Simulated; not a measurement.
# The substitutional impurity Bi_Al in AlN (F-43m) at charge 0, part 2 of 2

Aim: the structure, spin and electronic states of Bi_Al in AlN (F-43m) with charge 0. The model is a cell of 54 host atoms with 1 Al taken out and 1 Bi put in.

Plane-wave PAW DFT, r2SCAN; relaxation and single points of a defect supercell.

So far: The structure; Geometry, r2SCAN.

## Step 3: Single point on the relaxed structure

Level of this step: plane-wave PAW DFT, r2SCAN; single point of a neutral defect supercell on the structure relaxed with r2SCAN; PAW set soft_1.

Defect states can disperse in a cell of this size, so the energy is taken again at a 2×2×2 shifted mesh, on the relaxed structure. This run also reports how far each state near the gap is spread.

The sampling is now a 2×2×2 shifted mesh.

q0.point/input.yaml

```yaml
crystal:
  checkpoint: "../q0.relax.run"
  host: checkpoint
basis:
  ecutwfc: 500
  xc_grid: 2
hamiltonian:
  xc: r2scan
  pseudopotentials: { kind: paw, paw: { folder: soft_1 } }
kpoints:
  mp_grid: { grid: [2, 2, 2], shift: [0.5, 0.5, 0.5] }
scf:
  occupations: { method: fermi_dirac, width: 0.01 }
  max_iter: 60
output:
  forces: true
  eigenvalues: true
  charged_corrections:
    epsilon: 4.64
    static_epsilon: 8.51
    defect_position: [0.333333, 0.666667, 0.666667]
  eigenstates: { localisation: true }
  populations: true
  band_densities: [{ bands: [v1, v1] }, { bands: [c1, c1] }]
  write_density: true
  write_potential: true
  volumetric_format: npy
  elf: true
checkpoint:
  read: "../q0.relax.run"
  write: "../q0.point.run"
  compress: false
  write_wavefunctions: false
  write_every: 100000
```

Run with:

```
$ dft run input.yaml --threads 4 --pin off --max-ram 7536MiB --backend cpu --events-out ev --progress --plain --runs-dir out
```

Numbers of over 12 decimals in the logs are rounded to 6 here.

The program printed:

```text
[...]
crystal.checkpoint: the structure is that of <dir>, a `relax` run, at its step 8: its result, under r2scan at a charge of 0 e; 54 atoms read, 0 with a starting moment; crystal.structure_sha256 for this input is
[...]
Crystal: 54 atoms, lattice volume = 563.102 Å³
Basis set: ecut = 500 eV, 14331 PW (Γ), exchange–correlation on 144×144×144 points (8 copies of the dense FFT grid, shifted against one another)
Bands: 168, of which v1, the nominal top of the filled ones, is band 114 counted from 1 (113 counted from 0)
Symmetry: 1 space group operations
[...]
k-points: 4 of 8 (time reversal used)
[...]
SCF iter   7: F=-36932.297567 eV  HF=-36932.297567 eV  |F-HF|=4.96e-8  |Δ(HF+E_count)|=   1.07e-7  Δρ=4.57e-6  dr2=9.22e-8  dr2_τ=1.68e-8  ethr=4.39e-11  ⟨swp⟩=13.2  Hψ=4317  notcnv=0
SCF 1 converged in 7 iterations: F = -36932.297567 eV  dr2 = 9.22e-8
[...]
SCF converged after 7 iterations
Free energy (F): -36932.297567 eV
[...]
Internal energy: -36932.297567 eV  (E = F + TS)
E sigma→0 (E₀):  -36932.297567 eV
Fermi energy:    10.716176 eV
[...]
--- Forces (eV/Å), atoms counted from 1 ---
  atom   1  Al     0.03284788     0.05484841     0.05650148
  atom   2  N     -0.04442961    -0.04027893    -0.04006417
  [... 15 atoms left out ...]
  atom  18  N     -0.10237854    -0.11250743    -0.11085188
  [... 2 atoms left out ...]
  atom  21  Al     0.11572847     0.04227017     0.00854618
  [... 1 atom left out ...]
  atom  23  Al     0.00851329     0.05523555     0.00536943
  [... 6 atoms left out ...]
  atom  30  N     -0.11406305    -0.09645104    -0.11681709
  atom  31  Al     0.01116326     0.00918146     0.05488176
  [... 1 atom left out ...]
  atom  33  Al     0.02556524     0.02629778     0.06501819
  atom  34  N     -0.11210922    -0.11585208    -0.10357925
  atom  35  Bi     0.09936666     0.08780927     0.09808123
  atom  36  N      0.05152452     0.04920507     0.04712122
  [... 16 atoms left out ...]
  atom  53  Al     0.05350120     0.01067717     0.00783483
  [... 1 atom left out ...]
  max |Σ_I F_I| component: 1.83e-2 eV/Å
--- Band table (eV) ---
[...]
[... further k-points left out ...]
--- Löwdin populations: 54 sites ---
  site symbol       q [e]
     0     Al      1.8888
     1      N      6.0439
  [... 15 atoms left out ...]
    17      N      6.0496
  [... 2 atoms left out ...]
    20     Al      1.9008
  [... 1 atom left out ...]
    22     Al      1.8986
  [... 6 atoms left out ...]
    29      N      6.0494
    30     Al      1.8986
  [... 1 atom left out ...]
    32     Al      1.9045
    33      N      6.0494
    34     Bi     13.6749
    35      N      6.0237
  [... 16 atoms left out ...]
    52     Al      1.8985
  [... 1 atom left out ...]
  spilling = 0.007906 (of n_electrons = 228.000000)
--- Band densities, each state counted as filled ---
  window                                       electrons  max residual (eV)  cut levels
  bands: [v1, v1]                               2.000000             1.8e-9           0
  bands: [c1, c1]                               2.000000             3.3e-4           0
```

Wall time 48 s (4 threads of Arm Neoverse V1, shared host); peak memory 2.6 GiB; 3.1 min of CPU time.

Reading the cycles: dr2 is the Hartree energy of the density residual (eV), the measure of convergence; HF is the Harris–Foulkes estimate of the energy, which meets the free energy F at convergence.

Under r2SCAN at a 2×2×2 shifted mesh the largest force component on this structure is 0.12 eV/Å, so it isn't at rest in these settings.

From eigenstates.tsv, first k-point; energies on the run's zero. The participation number counts the atoms that a state is spread over, of 54; bands count from 0.

| spin | band | energy (eV) | occupation | participation | largest share on | share |
| --- | --- | --- | --- | --- | --- | --- |
| both | 108 | 6.856 | 2.00 | 27.9 | N54 | 0.09 |
| both | 109 | 6.972 | 2.00 | 27.1 | N44 | 0.06 |
| both | 110 | 6.973 | 2.00 | 27.1 | N2 | 0.06 |
| both | 111 | 7.248 | 2.00 | 15.4 | N20 | 0.13 |
| both | 112 | 7.249 | 2.00 | 15.3 | N50 | 0.13 |
| both | 113 | 9.743 | 2.00 | 7.0 | Bi35 | 0.18 |
| both | 114 | 11.797 | 0.00 | 18.6 | Bi35 | 0.17 |
| both | 115 | 12.070 | 0.00 | 25.1 | Bi35 | 0.14 |
| both | 116 | 12.072 | 0.00 | 25.1 | Bi35 | 0.14 |
| both | 117 | 12.470 | 0.00 | 49.6 | N10 | 0.03 |
| both | 118 | 12.745 | 0.00 | 39.2 | Bi35 | 0.07 |

Under r2SCAN at the first k-point of a 2×2×2 shifted mesh, the highest filled state is spread over 7 of 54 atoms, and the lowest empty one, 2.05 eV above it, is spread over 19 of 54 atoms.

Löwdin populations of the atoms near the centre, and their excess over far atoms of the same element, which can also hold differences between inequivalent host sites (the log counts sites from 0):

| atom | distance from the centre (Å) | electrons | excess |
| --- | --- | --- | --- |
| Bi35 | 0.06 | 13.675 | - |
| N36 | 2.16 | 6.024 | -0.030 |
| N34 | 2.23 | 6.049 | -0.004 |
| N30 | 2.24 | 6.049 | -0.004 |
| N18 | 2.24 | 6.050 | -0.004 |
| Al53 | 3.13 | 1.899 | 0.014 |
| Al23 | 3.13 | 1.899 | 0.014 |
| Al31 | 3.14 | 1.899 | 0.014 |

Smooth density of the highest filled band in the ac plane at fractional y = 0.667, through the centre, with atoms of Al and Bi within 0.45 Å of it.

Ten steps, logarithmic in the rise over the least value, from '_' (-0.037 Å⁻³) to '@' (0.076 Å⁻³), each cell a mean:
```
####################################################
####################################################
####################################################
##%%%%%%####%%%%####%%%%############################
##%%@@@@##%%@@@@%%##%%@@%%##########################
##%%@@@@%%%%@@@@@@%%%%@@@@%%########################
####%%%%##%%@@@@%%%%%%%%%%%%########################
##########%%@@%%__**%%%%############################
##########%%@@@@##**@@@@%%##########################
##########%%@@@@@@%%@@@@@@%%########################
############%%%%@@%%%%%%%%%%########################
####################################################
####################%%@@%%%%########################
####################%%@@@@%%########################
######################%%%%%%########################
####################################################
####################################################
####################################################
####################################################
####################################################
####################################################
####################################################
####################################################
####################################################
```
Columns run along a (9.3 Å), rows up along c (9.3 Å). Atoms in or near the plane, at fractional coordinates: Al at (0.99, 0.01), Al at (0.00, 0.33), Al at (0.99, 0.67), Al at (0.33, 0.01), Al at (0.33, 0.33), Bi at (0.33, 0.67), Al at (0.67, 0.00), Al at (0.67, 0.33), Al at (0.67, 0.67).

Smooth density of the lowest empty band in the ac plane at fractional y = 0.667, through the centre, with atoms of Al and Bi within 0.45 Å of it.

Ten steps, logarithmic in the rise over the least value, from '0' (0.01 × 1e-2 Å⁻³) to '9' (3.95 × 1e-2 Å⁻³), each cell a mean:
```
03566666303455443103444543
23577777532555554312455554
43467887643456655422345555
44456888756545665432344555
54545788867864565432334555
44444567875885344323333444
23456667887566322113333222
04678879998766542013444420
14789988997887765213555543
33689999876788876523555554
42468999875678877532455555
43346899975467777532345554
33443688875445676532334444
22343367764554566532332333
11233324443454334321332211
01234432002454431002344320
01344554203555553103455543
21345555422455555313455554
32245555433445555422455555
43234555543344554421345555
43334455543333444432234554
32233344443322234322212344
11233221222222211112222111
02455543002333320002333320
```
Columns run along a (9.3 Å), rows up along c (9.3 Å). Atoms in or near the plane, at fractional coordinates: Al at (0.99, 0.01), Al at (0.00, 0.33), Al at (0.99, 0.67), Al at (0.33, 0.01), Al at (0.33, 0.33), Bi at (0.33, 0.67), Al at (0.67, 0.00), Al at (0.67, 0.33), Al at (0.67, 0.67).

Electrostatic potential energy in the ac plane at fractional y = 0.667, through the centre, with atoms of Al and Bi within 0.45 Å of it. With pseudopotentials it is smooth inside the atoms' cores, unlike the true potential.

Ten even steps from '_' (-24 eV) to '@' (18 eV), each cell a mean:
```
%%**==**####**==**%%++==##%%##++++%%%%==++##%%##==**
======**##%%##**========**##%%##++======++##%%%%##++
******############**++**##%%%%%%##**++++**##%%%%%%##
##########################%%%%%%%%####**####%%%%%%%%
##****####**++++**####****####****####++==######**##
++**######==..__..--**##**##**======**++==++**++====
++++**####==________::**####**==****++++******==++##
@@++++####++__________--####**==##@@%%==**####++++@@
%%**==**##**--________..++####++==##%%++==####**==**
======**####**--______..++######++==++====######**==
**++**####%%##**==::::--**########**++++**####%%####
####**##%%%%######******########%%%%##**############
##**==++######**##############**######++==######****
++**++==**##++====**########**====++****==++##++====
**++****##**==++**++++****##**==++**++++****##++==**
@@**++######==**@@%%++**####**==##@@##==**####++++@@
%%##==**####**==##@@**==##%%##++++%%@@++++######==**
======**######++==++====**%%%%##++++++====######**++
**++++####%%####**++++++##%%%%%%##**++++**####%%####
####**##############**####%%%%##%%####**############
##**==++####******##**==**####****####++==####******
++**++==****======++**====****====++****==++**++====
**==****##**==**##++++****##++==****==++******==++%%
@@++++##%%##==**@@@@++++####**==%%@@##==**####++++@@
```
Columns run along a (9.3 Å; values clipped at the 3rd and 97th percentile), rows up along c (9.3 Å). Atoms in or near the plane, at fractional coordinates: Al at (0.99, 0.01), Al at (0.00, 0.33), Al at (0.99, 0.67), Al at (0.33, 0.01), Al at (0.33, 0.33), Bi at (0.33, 0.67), Al at (0.67, 0.00), Al at (0.67, 0.33), Al at (0.67, 0.67).

From the caveats of place-levels on the r2SCAN run of this state at a 2×2×2 shifted mesh, each cut to its opening words:

- charge 0: its alignment with the host at atomic sites is doubtful: the mean over the far sites moves by +0.2793 eV from their farther parts to their nearer, more than [...]

## Step 4: Outcome

| Property | Result |
| --- | --- |
| charge | 0 |
| total moment | none, the run has no spin polarisation |
| energy gained in the first finished relaxation of this state as set up | 6.19 eV, from the randomly displaced start |
| largest displacement from the ideal sites | 0.35 Å |
| neighbours of Bi35 | N 2.21, N 2.22, N 2.22, N 2.22, Al 3.10, Al 3.10, Al 3.10, Al 3.15, Al 3.15, Al 3.15, Al 3.15, Al 3.15, Al 3.15 Å |
| move of Bi35 off its site | 0.06 Å |
| highest filled state at the first k-point | spread over 7 of 54 atoms |
| lowest empty state at the first k-point | 2.05 eV above it, spread over 19 of 54 atoms |

In words: At charge 0 the cell relaxes by 6.19 eV from its start (a figure that depends in part on that start) in its first finished relaxation; after the last one (r2SCAN) atoms stand up to 0.35 Å from the ideal sites; at the first k-point the highest filled state is spread over 7 of 54 atoms and the lowest empty one lies 2.05 eV above it. place-levels (r2SCAN) holds charge 0 at 0 μB, and puts (+1/0) at 2.65 eV and (0/−1) at 4.25 eV above the valence top, with a gap of 3.92 eV. The energy fell by 6.190 eV from the randomly displaced start; against the sites as typed, N18 ends farthest off, by 0.35 Å, once the mean shift is taken out. Limits: r2SCAN makes the gap too small and tends to spread out bound carriers; spin–orbit coupling, which can matter with heavy atoms, is left out; force components of up to 0.12 eV/Å remain in a run at the final settings.

[Logs are printed without paths, hosts, clocks, repeated set-up lines and the standing remarks that a program may print on its own settings, such as how far it seeks lower states.]

[Hosts, paths, dates, database ids (printed as entryN), source tags and the programs' standing remarks are cut or masked in the printed files.]

[A defect's name tells the site on which it was built; relaxed atoms can leave that site.]

[For some hosts the program warned that the k-mesh of the response run may be too coarse for force constants and the static dielectric constant; such warnings are not shown here.]
